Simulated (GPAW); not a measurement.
**Core-hole calculation of the Se K edge in NiSe (Sederholmite, P6_3/mmc)**

Aim: the near-edge shape at the Se K edge of NiSe (Sederholmite, P6_3/mmc), and what the core hole does to it.

Calculated with GPAW 26.7.0; X-ray absorption from dipole matrix elements to empty bands, plane-wave PAW LDA.

## (1) The starting structure

It takes space group P6_3/mmc (No. 194, hexagonal). Conventional cell: a = 3.661 Å, b = 3.661 Å, c = 5.356 Å, α = 90.00°, β = 90.00°, γ = 120.00°. Se has 6 Ni at 2.50 Å nearest. Nearest to Ni lie 6 Se at 2.50 Å and 2 Ni at 2.68 Å. Farther neighbours and most contacts between anions are not listed.

As a file:

```xyz
4
Lattice="3.6613 0.0000 0.0000 -1.8307 3.1708 0.0000 0.0000 0.0000 5.3562" Properties=species:S:1:pos:R:3 pbc="T T T"
Se    1.8307    1.0569    4.0171
Se    0.0000    2.1139    1.3391
Ni    0.0000    0.0000    2.6781
Ni    0.0000    0.0000    0.0000
```

## (2) The field without a hole

A plain self-consistent run shows whether there is a gap and which moments survive; both decide the set-up of the core-hole run.

Input file scf.py:

```python
import numpy as np
from ase import Atoms
from ase.parallel import parprint, paropen
from gpaw import GPAW, PW, FermiDirac, Mixer, MixerDif, setup_paths
from gpaw.test import gen
setup_paths.insert(0, '.')
gen('Se', name='nch1s', xcname='LDA', corehole=(1, 0, 0), write_xml=True)
from gpaw.mpi import world
world.barrier()

atoms = Atoms('Se2Ni2',
    cell=[[3.6613, 0, 0],
     [-1.83065, 3.17077881, 0],
     [0, 0, 5.3562]],
    scaled_positions=[[0.66666667, 0.33333333, 0.75],
     [0.33333333, 0.66666667, 0.25],
     [0, 0, 0.5],
     [0, 0, 0]],
    magmoms=[0.0, 0.0, 2.0, 2.0],
    pbc=True)
atoms.calc = calc = GPAW(legacy_gpaw=True, mode=PW(430, force_complex_dtype=True), xc='LDA', setups={0: 'nch1s'},
    kpts={'size': (8, 8, 5), 'gamma': True}, occupations=FermiDirac(0.05),
    charge=0, mixer=MixerDif(0.05, 8, 50), maxiter=150,
    convergence={'density': 0.0001, 'eigenstates': 1e-6}, txt='scf.txt')
energy = atoms.get_potential_energy() + calc.get_reference_energy()
ef = calc.get_fermi_level()
out = dict(energy=energy, fermi=ef, forces=atoms.get_forces().tolist(), magmoms=atoms.get_magnetic_moments().tolist())
parprint(f'all-electron energy {energy:.4f} eV, Fermi level {ef:.4f} eV')
ev = np.array([[calc.get_eigenvalues(k, s) for k in range(len(calc.get_ibz_k_points()))] for s in range(calc.get_number_of_spins())])
out['homo'], out['lumo'], out['counts'] = ev[ev < ef].max(), ev[ev > ef].min(), sorted(set((ev < ef).sum((0, 2)).tolist()))
out['filled'] = (ev[:, 0] < ef).sum(1).tolist()
import json
with paropen('out.json', 'w') as f:
    json.dump(out, f)
```

On the command line:

```
$ OMP_NUM_THREADS=1 mpirun -n 4 gpaw python scf.py
```

Numbers of over 12 decimals in the logs are rounded to 6 here.

What it wrote:

```text
Input parameters:
  convergence: {density: 0.0001,
                eigenstates: 1e-06}
  kpts: {gamma: True,
         size: (8, 8, 5)}
  maxiter: 150
  mixer: {backend: pulay,
          beta: 0.05,
          method: difference,
          nmaxold: 8,
          weight: 50}
  mode: {ecut: 430.0,
         force_complex_dtype: True,
         name: pw}
  occupations: {fixmagmom: False,
                name: fermi-dirac,
                width: 0.05}
  setups: {0: nch1s}

Initialize ...

[... PAW data sets ...]

Reference energy: -214635.539015  # eV

Spin-polarized calculation.
Initial magnetic moment: 4.000000

[... convergence settings ...]
Symmetries present (total): 6
  [... symmetry matrices ...]

320 k-points: 8 x 8 x 5 Monkhorst-Pack grid + [1/16,1/16,0.000000]
40 k-points in the irreducible part of the Brillouin zone
       k-points in crystal coordinates                weights
   0:     0.00000000    0.00000000    0.00000000          1/320
   1:     0.00000000    0.00000000    0.20000000          2/320
   2:     0.00000000    0.00000000    0.40000000          2/320
   3:     0.12500000    0.00000000   -0.40000000          6/320
   4:     0.12500000    0.00000000   -0.20000000          6/320
   5:     0.12500000    0.00000000    0.00000000          6/320
   6:     0.12500000    0.00000000    0.20000000          6/320
   7:     0.12500000    0.00000000    0.40000000          6/320
   8:     0.25000000   -0.12500000    0.00000000          6/320
   9:     0.25000000   -0.12500000    0.20000000         12/320
          ...
  39:     0.50000000    0.50000000    0.40000000          6/320

Wave functions: Plane wave expansion
  Cutoff energy: 430.000 eV
  Number of coefficients (min, max): 1239, 1272
  Pulay-stress correction: 0.000000 eV/Ang^3 (de/decut=0.000000)
  Using FFTW library
  Wavefunction extrapolation:
    Improved wavefunction reuse through dual PAW basis

Occupation numbers: Fermi-Dirac:
  width: 0.0500  # eV

Eigensolver
   Davidson(niter=2)

Densities:
  Coarse grid: 18*18*27 grid
  Fine grid: 36*36*54 grid
  Total Charge: 0.000000

Density mixing:
  Method: difference
  Backend: pulay
  Linear mixing parameter: 0.05
  old densities: 8
  Width of damping distribution: 1.1
  Damping of long wavelength oscillations: 50

[... Hamiltonian set-up ...]
Number of atoms: 4
Number of atomic orbitals: 32
Number of bands in calculation: 32
Number of valence electrons: 44
Bands to converge: occupied

... initialized

Initializing position-dependent things.

Density initialized from atomic densities
Creating initial wave functions:
  32 bands from LCAO basis set

            Se

       Nie

       Ni

Atomic positions and initial magnetic moments

Positions:
   0 Se     1.830650    1.056926    4.017150    ( 0.0000,  0.0000,  0.0000)
   1 Se    -0.000000    2.113853    1.339050    ( 0.0000,  0.0000,  0.0000)
   2 Ni     0.000000    0.000000    2.678100    ( 0.0000,  0.0000,  2.0000)
   3 Ni     0.000000    0.000000    0.000000    ( 0.0000,  0.0000,  2.0000)

Unit cell:
           periodic     x           y           z      points  spacing
  1. axis:    yes    3.661300    0.000000    0.000000    18     0.1762
  2. axis:    yes   -1.830650    3.170779    0.000000    18     0.1762
  3. axis:    yes    0.000000    0.000000    5.356200    27     0.1984

  Lengths:   3.661300   3.661300   5.356200
  Angles:   90.000000  90.000000 120.000000

Effective grid spacing dv^(1/3) = 0.1923

iter:   1   -26.975038                   +4.0020
iter:   2   -26.889208   -0.65  -1.35    +1.6925
iter:   3   -26.243302   -0.94  -1.45    +0.3610
iter:   4   -26.150684   -2.07  -1.69    +0.2201
iter:   5   -26.113733   -2.66  -1.73    +0.0695
iter:   6   -26.117673   -4.01  -2.23    +0.0136
iter:   7   -26.113443c  -4.81  -2.23    +0.0021
iter:   8   -26.099086c  -3.64  -2.32    -0.0005
iter:   9   -26.098432c  -5.07  -2.65    -0.0005
iter:  10   -26.097655c  -5.32  -2.76    -0.0003
iter:  11   -26.097516c  -5.54  -3.33    -0.0001
iter:  12   -26.097530c  -5.45  -3.46    -0.0001
iter:  13   -26.097491c  -5.71  -3.67    -0.0000
iter:  14   -26.097490c  -7.37c -4.19c   -0.0000

Converged after 14 iterations.

Dipole moment: (0.000000, -0.000000, 0.000000) |e|*Ang

Total magnetic moment: (0.000000, 0.000000, -0.000005)
Local magnetic moments:
   0 Se ( 0.000000,  0.000000, -0.000000)
   1 Se ( 0.000000,  0.000000, -0.000000)
   2 Ni ( 0.000000,  0.000000, -0.000003)
   3 Ni ( 0.000000,  0.000000, -0.000003)

Energy contributions relative to reference atoms: (reference = -214635.539015)

Kinetic:        +24.426005
Potential:      -18.438662
External:        +0.000000
XC:             -32.150686
Entropy (-ST):   -0.018908
Local:           +0.075307
SIC:             +0.000000
--------------------------
Free energy:    -26.106944
Extrapolated:   -26.097490

Spin contamination: 0.000001 electrons
Showing only first 2 kpts
                      Up                     Down
 Kpt  Band  Eigenvalues  Occupancy  Eigenvalues  Occupancy
  0    20      8.02262    0.98339      8.02261    0.98340
  0    21      8.18212    0.70912      8.18212    0.70912
  0    22      9.80131    0.00000      9.80130    0.00000
  0    23      9.80131    0.00000      9.80131    0.00000

  1    20      7.68852    0.99998      7.68852    0.99998
  1    21      7.69243    0.99998      7.69243    0.99998
  1    22      9.67353    0.00000      9.67353    0.00000
  1    23      9.67355    0.00000      9.67354    0.00000

Fermi level: 8.22668

No gap
No difference between direct/indirect transitions

Forces in eV/Ang:
  0 Se    0.00000    0.00000    0.00007
  1 Se    0.00000    0.00000   -0.00007
  2 Ni    0.00000   -0.00000    0.00000
  3 Ni    0.00000    0.00000   -0.00000
Scalar-relativistic atomic LDA calculation for Se (Selenium, Z=34)
Core hole in 1s state (1s occupation: 2.0)
600 radial gridpoints.
|------------------------------------------------|
|------------------------------------------------|
[... the atom generator's iteration count ...]

Energy contributions:
-------------------------
Kinetic:    +2473.673807
XC:           -84.568572
Potential:  -4815.191637
-------------------------
Total:      -2426.086403

state      eigenvalue         ekin         rmax
-----------------------------------------------
1s^2.0 :  -458.454063   585.610500        0.029
2s^2.0 :   -58.944272   113.958427        0.165
2p^6.0 :   -51.926385   111.024402        0.132
3s^2.0 :    -7.811225    26.858720        0.503
3p^6.0 :    -5.612216    24.321149        0.500
3d^10.0:    -1.962010    19.216000        0.451
4s^2.0 :    -0.642093     3.714776        1.502
4p^4.0 :    -0.244602     2.288913        1.798
-----------------------------------------------
(units: Bohr and Hartree)

Generating PAW setup
Kinetic energy of the core from tauc = 2487.595922257786
Cutoffs:
rc(s)=1.600
rc(p)=1.900
rc(d)=1.600
rc(vbar)=1.440
rc(comp)=1.600
rc(nct)=1.900

Kinetic energy of the core states: 2457.088603
Charge: 0.0
Core electrons: 28.0
Valence electrons: 6.0
Pseudo-core charge: 1.089569
Shape function alpha=3.906
Pseudo-electron charge 7.390631
state    eigenvalue         norm
--------------------------------
4s(2) :    -0.642093     1.095786
*s    :     0.357907
4p(4) :    -0.244602     1.027373
*p    :     0.755398
*d    :     0.000000
--------------------------------

Diagonalizing with gridspacing h=0.050

state   all-electron     PAW
-------------------------------
4s:      -0.642093    -0.642657
4p:      -0.244602    -0.244988
*d:                    0.040490
*f:                    0.073581
-------------------------------
all-electron energy -214661.6365 eV, Fermi level 8.2267 eV
```

Elapsed: 16 s, on 4 MPI ranks of AMD EPYC 9R14 (Zen 4), shared host; peak memory 0.23 GiB; 57 s of CPU time.

The mesh shows no gap, so the system is treated as a metal and the core electron is put at the Fermi level (neutral cell).

## (3) Spectrum without a core hole, Se atom 1

Without a hole the spectrum is the empty density of states of the right symmetry on the absorber, weighted by matrix elements. It needs only the small cell and serves as the baseline. The data set with a hole of occupation 0 only carries the core orbital.

The absorber has 6 Ni at 2.50 Å (distorted trigonal prismatic, site symmetry -6m2).

Input file xas.py:

```python
import numpy as np
from ase import Atoms
from ase.parallel import parprint, paropen
from gpaw import GPAW, PW, FermiDirac, Mixer, MixerDif, setup_paths
from gpaw.test import gen
setup_paths.insert(0, '.')
gen('Se', name='nch1s', xcname='LDA', corehole=(1, 0, 0), write_xml=True)
from gpaw.mpi import world
world.barrier()

atoms = Atoms('Se2Ni2',
    cell=[[3.6613, 0, 0],
     [-1.83065, 3.17077881, 0],
     [0, 0, 5.3562]],
    scaled_positions=[[0.66666667, 0.33333333, 0.75],
     [0.33333333, 0.66666667, 0.25],
     [0, 0, 0.5],
     [0, 0, 0]],
    magmoms=[0.0, 0.0, 2.0, 2.0],
    pbc=True)
atoms.calc = calc = GPAW(legacy_gpaw=True, mode=PW(430, force_complex_dtype=True), xc='LDA', setups={0: 'nch1s'},
    kpts={'size': (11, 11, 7), 'gamma': True}, occupations=FermiDirac(0.1),
    charge=0, mixer=MixerDif(0.05, 8, 50), maxiter=150,
    convergence={'density': 0.0001, 'eigenstates': 1e-6}, txt='scf.txt')
energy = atoms.get_potential_energy() + calc.get_reference_energy()
ef = calc.get_fermi_level()
out = dict(energy=energy, fermi=ef, forces=atoms.get_forces().tolist(), magmoms=atoms.get_magnetic_moments().tolist())
parprint(f'all-electron energy {energy:.4f} eV, Fermi level {ef:.4f} eV')
ev = np.array([[calc.get_eigenvalues(k, s) for k in range(len(calc.get_ibz_k_points()))] for s in range(calc.get_number_of_spins())])
out['homo'], out['lumo'], out['counts'] = ev[ev < ef].max(), ev[ev > ef].min(), sorted(set((ev < ef).sum((0, 2)).tolist()))
out['filled'] = (ev[:, 0] < ef).sum(1).tolist()

from ase.units import Ha
from gpaw.xas import dipole_matrix_elements
nb = int(calc.get_number_of_electrons() / 2) + 50
top, nb = nb, nb + 8 + nb // 12
nscf = calc.fixed_density(kpts={'size': (5, 5, 3), 'gamma': True}, nbands=nb,
    convergence={'bands': top, 'eigenstates': 5e-3}, maxiter=60, txt='nscf.txt')
cell = atoms.cell.array
ops = [cell.T @ U.T @ np.linalg.inv(cell.T) for U in nscf.wfs.kd.symmetry.op_scc]
E = np.arange(-25, 34, 0.1)
fwhm = np.interp(E, [4, 25], [2.33, 3.5])
Y, X, zero, highest = 0, 0, 1e9, 1e9
for spin in range(nscf.get_number_of_spins()):
    wfs = nscf.wfs
    mine = wfs.bd.get_slice()  # this rank's bands
    A = dipole_matrix_elements(wfs.setups[0])
    eps = np.zeros((wfs.kd.nibzkpts, nb))
    d = np.zeros((3, A.shape[1], wfs.kd.nibzkpts, nb), complex)
    for kpt in wfs.kpt_u:
        if kpt.s == spin and 0 in kpt.P_ani:
            eps[kpt.k, mine] = kpt.eps_n * Ha
            d[:, :, kpt.k, mine] = (kpt.weight * wfs.nspins / 2) ** 0.5 * np.inner(A, kpt.P_ani[0])
    world.sum(eps)
    world.sum(d)
    T = np.einsum('amkn,bmkn->abkn', d, d.conj()).real
    T = sum(np.einsum('ai,ijkn,bj->abkn', R, T, R) for R in ops) / len(ops)
    empty = eps > ef
    zero, highest = min(zero, eps[empty].min()), min(highest, eps[:, top - 1].min())
    lines = [(eps, T, empty)] if spin == 0 else lines + [(eps, T, empty)]
for eps, T, empty in lines:
    f = np.einsum('aakn->akn', T).reshape(3, -1)
    x = eps.ravel() - zero
    w = np.interp(x, E, fwhm) / 2.35482
    g = np.exp(-0.5 * ((E[:, None] - x) / w) ** 2) / (w * (2 * np.pi) ** 0.5)
    Y = Y + (f * empty.ravel()) @ g.T
    X = X + (f * ~empty.ravel()) @ g.T
out.update(E=E.round(2).tolist(), xas=Y.tolist(), xes=X.tolist(), zero=zero, valid=highest - zero, nk=len(eps), nb=nb)
for i in range(0, len(E), 10):
    parprint(f'{E[i]:7.2f}', *(f'{v:10.3e}' for v in Y[:, i]))
import json
with paropen('out.json', 'w') as f:
    json.dump(out, f)
```

On the command line:

```
$ OMP_NUM_THREADS=1 mpirun -n 4 gpaw python xas.py
```

What it wrote:

```text
Input parameters:
  convergence: {density: 0.0001,
                eigenstates: 1e-06}
  kpts: {gamma: True,
         size: (11, 11, 7)}
  maxiter: 150
  mixer: {backend: pulay,
          beta: 0.05,
          method: difference,
          nmaxold: 8,
          weight: 50}
  mode: {ecut: 430.0,
         force_complex_dtype: True,
         name: pw}
  occupations: {fixmagmom: False,
                name: fermi-dirac,
[...]
4s:      -0.642093    -0.642657
4p:      -0.244602    -0.244988
*d:                    0.040490
*f:                    0.073581
-------------------------------
all-electron energy -214661.6274 eV, Fermi level 8.2174 eV
 -25.00 8.796e-147 8.796e-147 5.266e-147
 -24.00 6.652e-136 6.652e-136 4.001e-136
 -23.00 1.814e-125 1.814e-125 1.095e-125
 -22.00 1.783e-115 1.783e-115 1.081e-115
[...]
32.00  2.087e-07  2.087e-07  1.617e-07
  33.00  2.491e-07  2.491e-07  1.471e-07
[key lines of the parts left out:]
Converged after 13 iterations.
Dipole moment: (0.000000, -0.000000, 0.000000) |e|*Ang
Free energy:    -26.133946
Fermi level: 8.21743
```

The job ended after 28 s (4 MPI ranks; peak memory 0.3 GiB).

The Se K spectrum, Se atom 1, no core hole (energy from the lowest empty level; intensity scaled to a mean of 1 over the first 20 eV; polarised curves are means over the symmetry-equivalent atoms):

| E (eV) | isotropic | ε ⊥ c | ε ∥ c |
| --- | --- | --- | --- |
| -2.0 | 0.08 | 0.08 | 0.08 |
| -1.0 | 0.51 | 0.48 | 0.57 |
| 0.0 | 1.38 | 1.24 | 1.66 |
| 1.0 | 1.65 | 1.48 | 1.98 |
| 2.0 | 0.94 | 0.90 | 1.02 |
| 3.0 | 0.43 | 0.45 | 0.38 |
| 4.0 | 0.59 | 0.66 | 0.46 |
| 5.0 | 0.86 | 1.01 | 0.56 |
| 6.0 | 0.97 | 1.17 | 0.57 |
| 7.0 | 1.09 | 1.25 | 0.77 |
| 8.0 | 1.15 | 1.23 | 0.98 |
| 9.0 | 1.21 | 1.25 | 1.14 |
| 10.0 | 1.44 | 1.42 | 1.49 |
| 11.0 | 1.53 | 1.49 | 1.60 |
| 12.0 | 1.28 | 1.28 | 1.27 |
| 13.0 | 0.99 | 0.94 | 1.10 |
| 14.0 | 0.84 | 0.69 | 1.13 |
| 15.0 | 0.77 | 0.62 | 1.06 |
| 16.0 | 0.78 | 0.72 | 0.90 |
| 17.0 | 0.80 | 0.84 | 0.73 |
| 18.0 | 0.80 | 0.87 | 0.64 |
| 19.0 | 0.78 | 0.83 | 0.67 |
| 20.0 | 0.73 | 0.73 | 0.74 |
| 21.0 | 0.63 | 0.59 | 0.73 |
| 22.0 | 0.55 | 0.50 | 0.66 |
| 23.0 | 0.58 | 0.55 | 0.64 |
| 24.0 | 0.70 | 0.71 | 0.68 |
| 25.0 | 0.80 | 0.85 | 0.71 |
| 26.0 | 0.84 | 0.89 | 0.72 |
| 27.0 | 0.80 | 0.84 | 0.74 |
| 28.0 | 0.73 | 0.71 | 0.76 |
| 29.0 | 0.65 | 0.59 | 0.76 |
| 30.0 | 0.64 | 0.59 | 0.75 |
| 31.0 | 0.73 | 0.72 | 0.75 |
| 32.0 | 0.87 | 0.94 | 0.73 |

Main maxima below 30 eV (height): 0.8 eV (1.69), 10.8 eV (1.54), 17.2 eV (0.80) and 26.0 eV (0.84). A K edge sees empty p states; the first features are Se p mixed into the empty d states of the Ni neighbours, and the broad ones above probably into the cations' higher empty bands.

The same matrix elements for filled bands give the Se K emission of Se atom 1 (ground-state approximation; energy from the lowest empty level, largest value 1):

| E (eV) | emission |
| --- | --- |
| -24.00 | 0.00 |
| -23.25 | 0.00 |
| -22.50 | 0.00 |
| -21.75 | 0.00 |
| -21.00 | 0.00 |
| -20.25 | 0.00 |
| -19.50 | 0.00 |
| -18.75 | 0.00 |
| -18.00 | 0.00 |
| -17.25 | 0.00 |
| -16.50 | 0.00 |
| -15.75 | 0.00 |
| -15.00 | 0.00 |
| -14.25 | 0.00 |
| -13.50 | 0.00 |
| -12.75 | 0.00 |
| -12.00 | 0.00 |
| -11.25 | 0.00 |
| -10.50 | 0.00 |
| -9.75 | 0.00 |
| -9.00 | 0.02 |
| -8.25 | 0.09 |
| -7.50 | 0.25 |
| -6.75 | 0.44 |
| -6.00 | 0.64 |
| -5.25 | 0.84 |
| -4.50 | 0.99 |
| -3.75 | 0.91 |
| -3.00 | 0.62 |
| -2.25 | 0.37 |
| -1.50 | 0.29 |
| -0.75 | 0.26 |
| 0.00 | 0.18 |
| 0.75 | 0.08 |
| 1.50 | 0.02 |
| 2.25 | 0.00 |
| 3.00 | 0.00 |

Emission maxima: -4.4 eV (1.00).

## (4) Supercell without a hole, the energy reference

The photon energy needs a difference of total energies, so the cell and mesh of the coming hole run are first run without a hole.

scf.py, as its differences from that of step 2:

```diff
@@ -10,14 +10,22 @@
 
-atoms = Atoms('Se2Ni2',
-    cell=[[3.6613, 0, 0],
-     [-1.83065, 3.17077881, 0],
-     [0, 0, 5.3562]],
-    scaled_positions=[[0.66666667, 0.33333333, 0.75],
-     [0.33333333, 0.66666667, 0.25],
-     [0, 0, 0.5],
-     [0, 0, 0]],
-    magmoms=[0.0, 0.0, 2.0, 2.0],
+atoms = Atoms('Se6Ni6',
+    cell=[[-5.49195, 3.17077881, 0],
+     [-5.49195, -3.17077881, 0],
+     [3.6613, 0, 5.3562]],
+    scaled_positions=[[0.25, 0.91666667, 0.75],
+     [0.58333333, 0.25, 0.75],
+     [0.91666667, 0.58333333, 0.75],
+     [0.41666667, 0.75, 0.25],
+     [0.75, 0.08333333, 0.25],
+     [0.08333333, 0.41666667, 0.25],
+     [0.16666667, 0.16666667, 0.5],
+     [0.5, 0.5, 0.5],
+     [0.83333333, 0.83333333, 0.5],
+     [0, 0, 0],
+     [0.33333333, 0.33333333, 0],
+     [0.66666667, 0.66666667, 0]],
+    magmoms=[0.0, 0.0, 0.0, 0.0, 0.0, 0.0, 2.0, 2.0, 2.0, 2.0, 2.0, 2.0],
     pbc=True)
 atoms.calc = calc = GPAW(legacy_gpaw=True, mode=PW(430, force_complex_dtype=True), xc='LDA', setups={0: 'nch1s'},
-    kpts={'size': (8, 8, 5), 'gamma': True}, occupations=FermiDirac(0.05),
+    kpts={'size': (3, 3, 3), 'gamma': True}, occupations=FermiDirac(0.1),
     charge=0, mixer=MixerDif(0.05, 8, 50), maxiter=150,
```

On the command line:

```
$ OMP_NUM_THREADS=1 mpirun -n 4 gpaw python scf.py
```

What it wrote:

```text
Input parameters:
  convergence: {density: 0.0001,
                eigenstates: 1e-06}
  kpts: {gamma: True,
         size: (3, 3, 3)}
  maxiter: 150
  mixer: {backend: pulay,
          beta: 0.05,
          method: difference,
          nmaxold: 8,
          weight: 50}
  mode: {ecut: 430.0,
         force_complex_dtype: True,
         name: pw}
  occupations: {fixmagmom: False,
                name: fermi-dirac,
[...]
4s(2) :    -0.642093     1.095786
*s    :     0.357907
4p(4) :    -0.244602     1.027373
*p    :     0.755398
*d    :     0.000000
--------------------------------

Diagonalizing with gridspacing h=0.050

state   all-electron     PAW
-------------------------------
4s:      -0.642093    -0.642657
4p:      -0.244602    -0.244988
*d:                    0.040490
*f:                    0.073581
-------------------------------
all-electron energy -643985.0387 eV, Fermi level 8.2291 eV
[key lines of the parts left out:]
Converged after 18 iterations.
Dipole moment: (-0.000000, 0.000000, -0.000000) |e|*Ang
Free energy:    -78.529361
Fermi level: 8.22908
```

The job ended after 49 s (4 MPI ranks; peak memory 0.46 GiB).

Reference energy: -643985.039 eV with the cores included.

(Part 1 of 3 ends here.)

[Banner, clock and machine lines of the logs are left out without a mark of their own.]

[Logs are printed without paths, hosts, clocks, repeated set-up lines and the standing remarks that a program may print on its own settings, such as how far it seeks lower states.]

[Hosts, paths, dates, database ids (printed as entryN), source tags and the programs' standing remarks are cut or masked in the printed files.]

[Lists of maxima count a maximum above −3 eV only where it reaches 4 % of the highest in the window and stands out from its surroundings by 2 % of it (1.5 % where it reaches 55 %); shoulders and weaker maxima are passed over, and of the rest the first, up to two pre-edge ones and the few strongest are named.]
